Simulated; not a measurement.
### Li3Al2: unfolded bands

The structure is trigonal, space group R-3m (No. 166). Conventional cell: a = 4.434 Å, b = 4.434 Å, c = 14.119 Å, α = 90.00°, β = 90.00°, γ = 120.00°. Nearest to Al lie 3 Al at 2.69 Å and 5 Li at 2.73 to 2.91 Å. Li has 6 Li at 2.74 Å and 2 Al at 2.77 Å nearest. Nearest to Li lie 4 Al at 2.73 to 2.91 Å and 4 Li at 2.74 to 2.76 Å. Farther neighbours are not listed.

```
Al Li
1.0
     2.21695    1.27995    4.70636
    -2.21695    1.27995    4.70636
     0.00000   -2.55991    4.70636
Al Li
2 3
Direct
  0.80365 0.80365 0.80365
  0.19635 0.19635 0.19635
  0.00000 0.00000 0.00000
  0.40221 0.40221 0.40221
  0.59779 0.59779 0.59779
```

| Property | Result |
| --- | --- |
| method | DFT, r2SCAN, plane-wave PAW, default files, scalar-relativistic |
| program | unnamed code |
| settings of one run | cutoff 500 eV, 10×10×10 k-mesh, Fermi-Dirac occupations, smearing width 0.05 eV, photon energies (21.2, 100, 600, 1486.7, 9251.7) eV, gaussian fwhm 0.3 eV, lorentzian fwhm at zero 0.2 eV, lorentzian slope 0.05 eV per eV, sample temperature 20 K, light unpolarised, analyser angle 60 deg from the beam (unpolarised) or the polarisation (linear), emission gaussian fwhm 0.8 eV, DOS k mesh 14×14×14, DOS method tetrahedron, spectral half width 0.05 eV, supercell matrix ([1, 1, -1], [0, -1, -2], [-1, 0, -2]), paw |
| cost | 2 runs, 68 s in all on 2 threads of Arm Neoverse V1, shared host (the runs of this entry) |
| least gap of the main run, on its meshes and path | under 0.05 eV or none |
| weight of the stored levels near the edges (6 eV each way at most) held by levels of under half a state | 45 %, in 3.4 levels a point |
| strongest listed peak within 13 eV of the zero, at 1486.7 eV | 6.5 eV binding, mostly Al 3s |
| strongest listed peak within 13 eV of the zero, at 21.2 eV | 2.0 eV binding, led by Al 3p |

In Li3Al2, 33 % of the unfolded weight of the stored levels near the edges (6 eV each way at most) lies in levels of weight 0.8 or more, which follow one band of the small cell, and 45 % in levels under 0.5; close or degenerate levels can share a band's weight without a visible splitting, and the cell has no clear gap on its mesh. At 21.2 eV the valence spectrum has its highest listed peaks within 9.45 eV at 2.0 eV (mixed, Al 3p leading), 4.2 eV (Li 2s) and 7.3 eV (Li 2s).

[Logs are printed without paths, hosts, clocks, repeated set-up lines and the standing remarks that a program may print on its own settings, such as how far it seeks lower states.]

[Hosts, paths, dates, database ids (printed as entryN), source tags and the programs' standing remarks are cut or masked in the printed files.]

[Maps of the electrostatic potential energy from the program leave out the sawtooth potential of an applied field or a dipole correction, so their vacuum need not be flat; work functions include it.]
